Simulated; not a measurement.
# Cost against accuracy in the optics of TeWS (model structure)

How far do the settings move the optical read-outs of TeWS (model structure)? The structure is a model built here, which may or may not match a known phase.

Calculated with an electronic-structure code; DFT, PBE, plane-wave PAW, default files, scalar-relativistic, independent-particle optical response without local fields.

### 1. Set-up

The cell holds 3 atoms: 1 W, 1 Te and 1 S. Cell: a = 3.384 Å, b = 3.384 Å, c = 30.517 Å, α = 90.0°, β = 90.0°, γ = 120.0°. All Se replaced by Te in a single layer of WSeS. Vacuum lies along c. The height across the vacuum is the one that the program set for its solve, not the one typed.

### 2. Relaxation

Spectra hang on bond lengths, so the cell is first brought to its minimum.

This step: DFT, PBE, plane-wave PAW, default files, scalar-relativistic, relaxation.

input.yaml

```yaml
crystal:
  lattice:
    - [3.38408055, 0.0, 0.0]
    - [-1.69204028, 2.93069973, 0.0]
    - [0.0, 0.0, 19.22355968]
  atoms:
    - { symbol: W, position: [0.0, 0.0, 0.49535675] }
    - { symbol: Te, position: [0.33333333, 0.66666667, 0.58735373] }
    - { symbol: S, position: [0.33333333, 0.66666667, 0.41264627] }
  periodic: [true, true, false]
kpoints:
  mp_grid: { grid: [9, 9, 1] }
scf:
  occupations: { method: fermi_dirac, width: 0.05 }
hamiltonian:
  xc: pbe
  pseudopotentials: { kind: paw }
output:
  forces: true
  stress: true
relax:
  f_tol: 0.02
  max_steps: 50
  cell: {}
```

Command:

```sh
$ dft run input.yaml --threads 4 --pin off --max-ram 8192MiB --backend cpu --events-out ev --progress --plain --runs-dir out
```

Numbers of over 12 decimals in the logs are rounded to 6 here.

The log of the run:

```text
[...]
F+E_penalty+E_count = -18267.95915679 eV   max|allowed force component| = 1.723e-2 eV/Å   (the final SCF, on the basis selected at the relaxed cell)
  cell:  # Å, volume = 299.5220 Å³
    - [3.366496, 2.8717511122040553e-9, 0]
    - [-1.683248, 2.915471, 0]
    - [0, 0, 30.516999]
  atoms:
    - { symbol: W, position: [3.793163055504358e-17, 4.93432454938517e-17, 0.309271] }
    - { symbol: Te, position: [0.333333, 0.666667, 0.371902] }
    - { symbol: S, position: [0.333333, 0.666667, 0.260797] }
[key lines of the parts left out:]
SCF converged after 7 iterations
Free energy (F): -18267.959157 eV
Fermi energy:    -4.390618 eV
P = ½ c Tr σ = 0.0346 N/m
```

Run time: 20 s. Hardware: 4 threads of AMD EPYC 7R43, shared host; peak memory 0.69 GiB.

With the open boundary the program solves in a cell lengthened to 30.5 Å along the normal; volumes below are of that cell.

Step by step:

| step | energy less that of the first step (eV) | largest force component (eV/Å) | volume (Å³) |
| --- | --- | --- | --- |
| 1 | 0.0000 | 3.3108 | 302.66 |
| 2 | 0.1445 | 2.7591 | 302.92 |
| 3 | -0.1991 | 0.4612 | 302.76 |
| 4 | -0.2055 | 0.0251 | 302.61 |
| 5 | -0.2073 | 0.0853 | 298.57 |
| 6 | -0.2077 | 0.0172 | 299.52 |
| 7* | -0.2076 | 0.0172 | 299.52 |

Relaxation steps marked * repeat the geometry before them on a plane-wave basis chosen anew for their cell, so energy and pressure can jump there. Relaxation step 2 was tried and not accepted.

Forces are held to the 6 operations that the run works with; a distortion that breaks them can't arise in this run.

| cell as run | before | after | change |
| --- | --- | --- | --- |
| a (Å) | 3.384 | 3.366 | -0.5 % |
| b (Å) | 3.384 | 3.366 | -0.5 % |

The atoms that moved most (Å, along periodic axes as changes of fractional coordinates times the final cell, across vacuum about the mean position):

| atom | dx | dy | dz | length |
| --- | --- | --- | --- | --- |
| W1 | 0.000 | 0.000 | -0.085 | 0.085 |
| Te2 | 0.000 | 0.000 | 0.058 | 0.058 |
| S3 | 0.000 | 0.000 | 0.026 | 0.026 |

Final coordinates:

```xyz
3
Lattice="3.3665 0.0000 0.0000 -1.6832 2.9155 0.0000 0.0000 0.0000 30.5170" Properties=species:S:1:pos:R:3
W     0.0000    0.0000    9.4380
Te    0.0000    1.9436   11.3493
S     0.0000    1.9436    7.9587
```

The relaxation ends with a largest force component of 0.017 eV/Å.

### 3. Spectrum

The spectrum is a sum over vertical transitions between filled and empty bands at the fixed density, so many empty bands are needed.

This step: DFT, PBE, plane-wave PAW, default files, scalar-relativistic, independent-particle optical response without local fields.

input.yaml

```yaml
crystal:
  lattice:
    - [3.3664960631, 2.9e-09, 0.0]
    - [-1.683248034, 2.9154711109, 0.0]
    - [0.0, 0.0, 30.5169985677]
  atoms:
    - { symbol: W, position: [0.0, 0.0, 0.3092705358] }
    - { symbol: Te, position: [0.3333333333, 0.6666666667, 0.3719017568] }
    - { symbol: S, position: [0.3333333333, 0.6666666667, 0.2607971367] }
  periodic: [true, true, false]
kpoints:
  mp_grid: { grid: [9, 9, 1] }
scf:
  occupations: { method: fixed }
hamiltonian:
  xc: pbe
  pseudopotentials: { kind: paw }
output:
  optics:
    e_range: [0, 12]
    de: 0.05
    sigma: 0.1
    nscf_kmesh: { grid: [18, 18, 1] }
    bands: { spectra_wanted_up_to: 12 }
```

The log of the run:

```text
[...]
Crystal: 3 atoms, lattice volume = 299.522 Å³
Basis set: ecut = 420 eV, 5897 PW (Γ)
Bands: 22, of which v1, the nominal top of the filled ones, is band 18 counted from 1 (17 counted from 0)
[...]
k-points: 12 of 81 (time reversal used)
[...]
SCF 1 converged in 13 iterations: F = -18267.959185 eV  dr2 = 3.29e-12
[...]
SCF converged after 13 iterations
Free energy (F): -18267.959185 eV
[...]
Fermi energy:    -4.980396 eV
[...]
(head of the table of spectra)
# eps_inf(xx yy zz) = 4.569740 4.569740 2.790459
# eps_inf_bands = all
# eps_inf_summed_bands(xx yy zz) = 4.546332 4.546332 2.768391
# eps_inf_completed(xx yy zz) = 4.569740 4.569740 2.790459
# k_sum = mesh_cells
# eps2_relative_error = 0.0008
# eps_inf_relative_error = 0.0038
# f_sum_n_eff(xx yy zz) = 23.355573 23.355573 23.631778 of n_electrons = 36.000000
# f_sum_n_eff_momentum_only(xx yy zz) = 20.189841 20.189841 20.398607
# n_bands = 58
# n_bands_set_by = photon_energy
# valid_up_to_ev = 16.650093
# evaluated_top_ev = 96.100000
# all_electron_strengths = true
# band_completion = completed
# lanczos_steps = 8
# wanted_up_to_ev = 12.000000
# change_inside_cells = 0.0002 (estimated)
```

Wall time 74 s (4 threads); peak memory 1.4 GiB; 4.8 min of CPU time.

Numbers from this step:

| Item | Value |
| --- | --- |
| static polarisability along x | 8.669 Å |
| onset (0.5 % absorbance, or the direct gap if higher) | 1.544 eV |
| strongest absorbance peak | 3.616 eV |
| peak absorbance | 28.55 % |
| least direct gap on the mesh | 1.544 eV |
| bands summed | 58 |
| spectra valid up to | 16.65 eV |
| program's estimate of the k-sum error in Im epsilon | 0.08 % |
| electrons in the f-sum | 23.36 |

The absorbance of the free sheet, E ∥ x or y has structure finer than the step of the table below, so its rows give means over 0.25 eV, whole bins alone (the curve runs from 0 to 12 eV). Peaks (eV: height): 2.150: 14.4, 2.850: 22.9, 3.600: 28.5, 4.550: 20.0, 5.850: 17.4, 9.000: 14.1.

Absorbance of the free sheet, E ∥ x or y against photon energy; means over each step:

| photon energy (eV) | absorbance of the free sheet, E ∥ x or y (%) |
| --- | --- |
| 1.00 | 0 |
| 1.25 | 0.00748 |
| 1.50 | 1.78 |
| 1.75 | 5.87 |
| 2.00 | 11.3 |
| 2.25 | 11.4 |
| 2.50 | 7.87 |
| 2.75 | 17.6 |
| 3.00 | 18.9 |
| 3.25 | 15.7 |
| 3.50 | 24.5 |
| 3.75 | 24.6 |
| 4.00 | 14.7 |
| 4.25 | 13.2 |
| 4.50 | 17.6 |
| 4.75 | 15.1 |
| 5.00 | 13.2 |
| 5.25 | 16.5 |
| 5.50 | 15.7 |
| 5.75 | 15.7 |
| 6.00 | 15.0 |
| 6.25 | 14.2 |
| 6.50 | 14.7 |
| 6.75 | 10.1 |
| 7.00 | 10.5 |
| 7.25 | 11.3 |
| 7.50 | 11.0 |
| 7.75 | 10.7 |
| 8.00 | 10.2 |
| 8.25 | 10.2 |
| 8.50 | 12.0 |
| 8.75 | 11.9 |
| 9.00 | 13.6 |
| 9.25 | 12.3 |
| 9.50 | 12.4 |
| 9.75 | 11.8 |
| 10.00 | 11.6 |
| 10.25 | 10.8 |
| 10.50 | 11.6 |
| 10.75 | 10.8 |
| 11.00 | 9.77 |
| 11.25 | 9.39 |
| 11.50 | 9.71 |
| 11.75 | 9.71 |

### 4. Line width, 0.03 eV

Only the lines' width or shape changes, not the transitions.

Edit input.yaml of step 3 so:

```diff
@@ -21,3 +21,3 @@
     de: 0.05
-    sigma: 0.1
+    sigma: 0.03
     nscf_kmesh: { grid: [18, 18, 1] }
```

The log of the run:

```text
[...]
Crystal: 3 atoms, lattice volume = 299.522 Å³
Basis set: ecut = 420 eV, 5897 PW (Γ)
Bands: 22, of which v1, the nominal top of the filled ones, is band 18 counted from 1 (17 counted from 0)
[...]
k-points: 12 of 81 (time reversal used)
[...]
SCF 1 converged in 13 iterations: F = -18267.959185 eV  dr2 = 3.29e-12
[...]
SCF converged after 13 iterations
Free energy (F): -18267.959185 eV
[...]
Fermi energy:    -4.980396 eV
[...]
(head of the table of spectra)
# eps_inf(xx yy zz) = 4.567868 4.567868 2.790192
# eps_inf_bands = all
# eps_inf_summed_bands(xx yy zz) = 4.543934 4.543934 2.767641
# eps_inf_completed(xx yy zz) = 4.567868 4.567868 2.790192
# k_sum = mesh_cells
# eps2_relative_error = 0.0006
# eps_inf_relative_error = 0.0038
# f_sum_n_eff(xx yy zz) = 23.247669 23.247669 23.525580 of n_electrons = 36.000000
# f_sum_n_eff_momentum_only(xx yy zz) = 20.133692 20.133692 20.348171
# n_bands = 57
# n_bands_set_by = photon_energy
# valid_up_to_ev = 16.667723
# evaluated_top_ev = 95.300000
# all_electron_strengths = true
# band_completion = completed
# lanczos_steps = 8
# wanted_up_to_ev = 12.000000
# change_inside_cells = 0.0002 (estimated)
```

Wall time 71 s (4 threads); peak memory 1.4 GiB; 4.6 min of CPU time.

Numbers from this step:

* static polarisability along x: 8.664 Å
* strongest absorbance peak: 3.565 eV
* peak absorbance: 30.01 %
* bands summed: 57
* spectra valid up to: 16.67 eV
* program's estimate of the k-sum error in Im epsilon: 0.06 %
* electrons in the f-sum: 23.25

The absorbance of the free sheet has structure finer than the step of the table below, so its rows give means over 0.25 eV, whole bins alone (the curve runs from 0 to 12 eV). Peaks (eV: height): base run 2.150: 14.4, 2.850: 22.9, 3.600: 28.5, 4.550: 20.0, 5.850: 17.4, 9.000: 14.1; line width, 0.03 eV 2.850: 27.5, 3.050: 19.7, 3.550: 29.9, 4.600: 22.9, 5.400: 18.1, 5.850: 19.2, 6.350: 17.5.

The runs together. The absorbance of the free sheet by photon energy; means over each step:

| photon energy (eV) | base run (%) | line width, 0.03 eV (%) |
| --- | --- | --- |
| 1.00 | 0 | 0 |
| 1.25 | 0.00748 | 0 |
| 1.50 | 1.78 | 1.70 |
| 1.75 | 5.87 | 5.73 |
| 2.00 | 11.3 | 11.4 |
| 2.25 | 11.4 | 11.6 |
| 2.50 | 7.87 | 7.30 |
| 2.75 | 17.6 | 18.0 |
| 3.00 | 18.9 | 18.6 |
| 3.25 | 15.7 | 15.0 |
| 3.50 | 24.5 | 24.5 |
| 3.75 | 24.6 | 24.5 |
| 4.00 | 14.7 | 14.3 |
| 4.25 | 13.2 | 13.0 |
| 4.50 | 17.6 | 18.1 |
| 4.75 | 15.1 | 14.7 |
| 5.00 | 13.2 | 12.7 |
| 5.25 | 16.5 | 16.9 |
| 5.50 | 15.7 | 15.7 |
| 5.75 | 15.7 | 15.8 |
| 6.00 | 15.0 | 14.9 |
| 6.25 | 14.2 | 14.2 |
| 6.50 | 14.7 | 14.9 |
| 6.75 | 10.1 | 9.67 |
| 7.00 | 10.5 | 10.4 |
| 7.25 | 11.3 | 11.4 |
| 7.50 | 11.0 | 11.1 |
| 7.75 | 10.7 | 10.6 |
| 8.00 | 10.2 | 10.2 |
| 8.25 | 10.2 | 10.1 |
| 8.50 | 12.0 | 12.1 |
| 8.75 | 11.9 | 11.7 |
| 9.00 | 13.6 | 13.9 |
| 9.25 | 12.3 | 12.1 |
| 9.50 | 12.4 | 12.5 |
| 9.75 | 11.8 | 11.8 |
| 10.00 | 11.6 | 11.6 |
| 10.25 | 10.8 | 10.8 |
| 10.50 | 11.6 | 11.8 |
| 10.75 | 10.8 | 10.5 |
| 11.00 | 9.77 | 9.75 |
| 11.25 | 9.39 | 9.41 |
| 11.50 | 9.71 | 9.66 |
| 11.75 | 9.71 | 9.75 |

The static polarisability hardly moves (8.669 to 8.664 Å), the least direct gap stays at 1.54 eV, the onset stays at 1.54 eV and the strongest peak goes from 3.62 to 3.56 eV, at about the same cost.

### 5. Coarser mesh, 9×9×1

The spectrum is a sum over the zone, so the mesh is the first thing to converge.

Edit input.yaml of step 4 so:

```diff
@@ -21,4 +21,4 @@
     de: 0.05
-    sigma: 0.03
-    nscf_kmesh: { grid: [18, 18, 1] }
+    sigma: 0.1
+    nscf_kmesh: { grid: [9, 9, 1] }
     bands: { spectra_wanted_up_to: 12 }
```

The log of the run:

```text
[...]
Crystal: 3 atoms, lattice volume = 299.522 Å³
Basis set: ecut = 420 eV, 5897 PW (Γ)
Bands: 22, of which v1, the nominal top of the filled ones, is band 18 counted from 1 (17 counted from 0)
[...]
k-points: 12 of 81 (time reversal used)
[...]
SCF 1 converged in 13 iterations: F = -18267.959185 eV  dr2 = 3.29e-12
[...]
SCF converged after 13 iterations
Free energy (F): -18267.959185 eV
[...]
Fermi energy:    -4.980396 eV
[...]
(head of the table of spectra)
# eps_inf(xx yy zz) = 4.570252 4.570252 2.790682
# eps_inf_bands = all
# eps_inf_summed_bands(xx yy zz) = 4.546811 4.546811 2.768531
# eps_inf_completed(xx yy zz) = 4.570252 4.570252 2.790682
# k_sum = mesh_cells
# eps2_relative_error = 0.0009
# eps_inf_relative_error = 0.0039
# f_sum_n_eff(xx yy zz) = 23.362101 23.362101 23.636738 of n_electrons = 36.000000
# f_sum_n_eff_momentum_only(xx yy zz) = 20.189036 20.189036 20.400881
# n_bands = 58
# n_bands_set_by = photon_energy
# valid_up_to_ev = 16.649336
# evaluated_top_ev = 96.100000
# all_electron_strengths = true
# band_completion = completed
# lanczos_steps = 8
# wanted_up_to_ev = 12.000000
# change_inside_cells = 0.0003 (estimated)
```

Run time: 31 s. Hardware: 4 threads; peak memory 1.3 GiB; 1.9 min of CPU time.

This step gave:

```
static polarisability along x                       : 8.670 Å
strongest absorbance peak                           : 3.616 eV
peak absorbance                                     : 28.56 %
bands summed                                        : 58
spectra valid up to                                 : 16.65 eV
program's estimate of the k-sum error in Im epsilon : 0.09 %
electrons in the f-sum                              : 23.36
```

The absorbance of the free sheet has structure finer than the step of the table below, so its rows give means over 0.25 eV, whole bins alone (the curve runs from 0 to 12 eV). Peaks (eV: height): base run 2.150: 14.4, 2.850: 22.9, 3.600: 28.5, 4.550: 20.0, 5.850: 17.4, 9.000: 14.1; coarser mesh, 9×9×1 2.150: 14.4, 2.850: 22.9, 3.600: 28.5, 4.550: 20.0, 5.850: 17.4, 9.000: 14.1.

The runs together. The absorbance of the free sheet by photon energy; means over each step:

| photon energy (eV) | base run (%) | coarser mesh, 9×9×1 (%) |
| --- | --- | --- |
| 1.00 | 0 | 0 |
| 1.25 | 0.00748 | 0.00749 |
| 1.50 | 1.78 | 1.78 |
| 1.75 | 5.87 | 5.87 |
| 2.00 | 11.3 | 11.3 |
| 2.25 | 11.4 | 11.4 |
| 2.50 | 7.87 | 7.87 |
| 2.75 | 17.6 | 17.6 |
| 3.00 | 18.9 | 18.9 |
| 3.25 | 15.7 | 15.7 |
| 3.50 | 24.5 | 24.5 |
| 3.75 | 24.6 | 24.6 |
| 4.00 | 14.7 | 14.7 |
| 4.25 | 13.2 | 13.2 |
| 4.50 | 17.6 | 17.6 |
| 4.75 | 15.1 | 15.1 |
| 5.00 | 13.2 | 13.2 |
| 5.25 | 16.5 | 16.5 |
| 5.50 | 15.7 | 15.7 |
| 5.75 | 15.7 | 15.7 |
| 6.00 | 15.0 | 15.0 |
| 6.25 | 14.2 | 14.2 |
| 6.50 | 14.7 | 14.7 |
| 6.75 | 10.1 | 10.1 |
| 7.00 | 10.5 | 10.5 |
| 7.25 | 11.3 | 11.3 |
| 7.50 | 11.0 | 11.0 |
| 7.75 | 10.7 | 10.7 |
| 8.00 | 10.2 | 10.2 |
| 8.25 | 10.2 | 10.2 |
| 8.50 | 12.0 | 12.0 |
| 8.75 | 11.9 | 12.0 |
| 9.00 | 13.6 | 13.6 |
| 9.25 | 12.3 | 12.3 |
| 9.50 | 12.4 | 12.4 |
| 9.75 | 11.8 | 11.8 |
| 10.00 | 11.6 | 11.6 |
| 10.25 | 10.8 | 10.8 |
| 10.50 | 11.6 | 11.6 |
| 10.75 | 10.8 | 10.8 |
| 11.00 | 9.77 | 9.77 |
| 11.25 | 9.39 | 9.39 |
| 11.50 | 9.71 | 9.71 |
| 11.75 | 9.71 | 9.71 |

The static polarisability stays at 8.67 Å, the least direct gap stays at 1.54 eV, the onset stays at 1.54 eV and the strongest peak stays at 3.62 eV, in 41 % of the base run's time.

### 6. A changed input

In this try the input is made faulty on purpose, to show what that does.

Edit input.yaml of step 5 so:

```diff
@@ -14,2 +14,3 @@
   occupations: { method: fixed }
+  max_iter: 60
 hamiltonian:
@@ -22,3 +23,4 @@
     sigma: 0.1
-    nscf_kmesh: { grid: [9, 9, 1] }
+    nscf_kmesh: { grid: [18, 18, 1] }
     bands: { spectra_wanted_up_to: 12 }
+    nbands: 0.1
```

The log of the run:

```text
Error: YAML parse error: error: line 26 column 5: unknown field `nbands`, expected one of e_range, de, sigma, scheme, scissors, drude_damping, nscf_kmesh, kdotp_interpolation, bands, direct_gap_floor, off_mesh_gap_check, smearing_carriers
  --> <input>:26:5
   |
24 |     nscf_kmesh: { grid: [18, 18, 1] }
25 |     bands: { spectra_wanted_up_to: 12 }
26 |     nbands: 0.1
   |     ^ unknown field `nbands`, expected one of e_range, de, sigma, scheme, scissors, drude_damping, nscf_kmesh, kdotp_interpolation, bands, direct_gap_floor, off_mesh_gap_check, smearing_carriers
```

It took 0.05 s on 4 threads; peak memory 0.034 GiB.

The run ended with an error.

The program's message: “Error: YAML parse error: error: line 26 column 5: unknown field `nbands`, expected one of e_range, de, sigma, scheme, scissors, drude_damping, nscf_kmesh, kdotp_interpolation, bands, direct_gap_floor, …”

The change that led to it: output.optics.nbands = 0.1.

The cure is to go back to the base run's input.

### 7. Spin-orbit coupling

Does spin-orbit coupling matter here? It needs spinor wave functions, so it costs several times more.

This step: DFT, PBE, plane-wave PAW, default files, with spin-orbit coupling, independent-particle optical response without local fields.

Edit input.yaml of step 6 so:

```diff
@@ -14,6 +14,8 @@
   occupations: { method: fixed }
-  max_iter: 60
 hamiltonian:
   xc: pbe
-  pseudopotentials: { kind: paw }
+  pseudopotentials: { kind: paw_fr }
+magnetization:
+  noncollinear: true
+  spin_orbit: true
 output:
@@ -25,2 +27 @@
     bands: { spectra_wanted_up_to: 12 }
-    nbands: 0.1
```

The log of the run:

```text
[...]
Crystal: 3 atoms, lattice volume = 299.522 Å³
Basis set: ecut = 420 eV, 5897 PW (Γ)
Bands: 44, of which v1, the nominal top of the filled ones, is band 36 counted from 1 (35 counted from 0)
[...]
k-points: 12 of 81 (time reversal used)
[...]
SCF 1 converged in 16 iterations: F = -18295.272006 eV  dr2 = 2.23e-13
[...]
SCF converged after 16 iterations
Magnetization: |M| = 0.0000 μB,  M = (+0.0000, +0.0000, +0.0000) μB
[...]
Free energy (F): -18295.272006 eV
[...]
Fermi energy:    -4.935242 eV
[...]
(head of the table of spectra)
# eps_inf(xx yy zz) = 4.643991 4.643991 2.795783
# eps_inf_bands = all
# eps_inf_summed_bands(xx yy zz) = 4.620249 4.620249 2.773370
# eps_inf_completed(xx yy zz) = 4.643991 4.643991 2.795783
# k_sum = mesh_cells
# eps2_relative_error = 0.0006
# eps_inf_relative_error = 0.0038
# f_sum_n_eff(xx yy zz) = 23.276295 23.276295 23.548774 of n_electrons = 36.000000
# f_sum_n_eff_momentum_only(xx yy zz) = 20.196488 20.196488 20.406088
# n_bands = 115
# n_bands_set_by = photon_energy
# valid_up_to_ev = 16.415763
# evaluated_top_ev = 95.900000
# all_electron_strengths = true
# band_completion = completed
# lanczos_steps = 8
# wanted_up_to_ev = 12.000000
# change_inside_cells = 0.0002 (estimated)
```

Wall time 7.8 min (4 threads); peak memory 3.2 GiB; 28 min of CPU time.

This step gave:

| Quantity | Value |
| --- | --- |
| static polarisability along x | 8.849 Å |
| onset (0.5 % absorbance, or the direct gap if higher) | 1.285 eV |
| strongest absorbance peak | 3.536 eV |
| peak absorbance | 25.20 % |
| least direct gap on the mesh | 1.285 eV |
| bands summed | 115 |
| spectra valid up to | 16.42 eV |
| program's estimate of the k-sum error in Im epsilon | 0.06 % |
| electrons in the f-sum | 23.28 |

The absorbance of the free sheet has structure finer than the step of the table below, so its rows give means over 0.25 eV, whole bins alone (the curve runs from 0 to 12 eV). Peaks (eV: height): base run 2.150: 14.4, 2.850: 22.9, 3.600: 28.5, 4.550: 20.0, 5.850: 17.4, 9.000: 14.1; spin-orbit coupling 2.950: 19.3, 3.550: 25.1, 4.650: 17.5, 9.000: 13.8.

The runs together. The absorbance of the free sheet by photon energy; means over each step:

| photon energy (eV) | base run (%) | spin-orbit coupling (%) |
| --- | --- | --- |
| 1.00 | 0 | 0.00211 |
| 1.25 | 0.00748 | 0.758 |
| 1.50 | 1.78 | 2.87 |
| 1.75 | 5.87 | 7.66 |
| 2.00 | 11.3 | 9.75 |
| 2.25 | 11.4 | 10.2 |
| 2.50 | 7.87 | 11.5 |
| 2.75 | 17.6 | 16.3 |
| 3.00 | 18.9 | 18.3 |
| 3.25 | 15.7 | 16.8 |
| 3.50 | 24.5 | 23.1 |
| 3.75 | 24.6 | 21.0 |
| 4.00 | 14.7 | 15.8 |
| 4.25 | 13.2 | 13.7 |
| 4.50 | 17.6 | 16.3 |
| 4.75 | 15.1 | 16.3 |
| 5.00 | 13.2 | 15.1 |
| 5.25 | 16.5 | 14.8 |
| 5.50 | 15.7 | 15.7 |
| 5.75 | 15.7 | 15.5 |
| 6.00 | 15.0 | 14.8 |
| 6.25 | 14.2 | 14.8 |
| 6.50 | 14.7 | 14.5 |
| 6.75 | 10.1 | 11.1 |
| 7.00 | 10.5 | 10.4 |
| 7.25 | 11.3 | 11.8 |
| 7.50 | 11.0 | 11.4 |
| 7.75 | 10.7 | 10.8 |
| 8.00 | 10.2 | 10.1 |
| 8.25 | 10.2 | 10.6 |
| 8.50 | 12.0 | 11.6 |
| 8.75 | 11.9 | 12.2 |
| 9.00 | 13.6 | 13.5 |
| 9.25 | 12.3 | 12.1 |
| 9.50 | 12.4 | 12.2 |
| 9.75 | 11.8 | 12.1 |
| 10.00 | 11.6 | 11.4 |
| 10.25 | 10.8 | 11.5 |
| 10.50 | 11.6 | 10.9 |
| 10.75 | 10.8 | 10.7 |
| 11.00 | 9.77 | 9.79 |
| 11.25 | 9.39 | 9.80 |
| 11.50 | 9.71 | 9.63 |
| 11.75 | 9.71 | 9.61 |

The static polarisability goes from 8.67 to 8.85 Å, the least direct gap goes from 1.54 to 1.29 eV, the onset goes from 1.54 to 1.29 eV and the strongest peak goes from 3.62 to 3.54 eV, at 6.3 times the base run's time.

(Part 1 of 2 ends here.)

[Logs are printed without paths, hosts, clocks, repeated set-up lines and the standing remarks that a program may print on its own settings, such as how far it seeks lower states.]

[Hosts, paths, dates, database ids (printed as entryN), source tags and the programs' standing remarks are cut or masked in the printed files.]
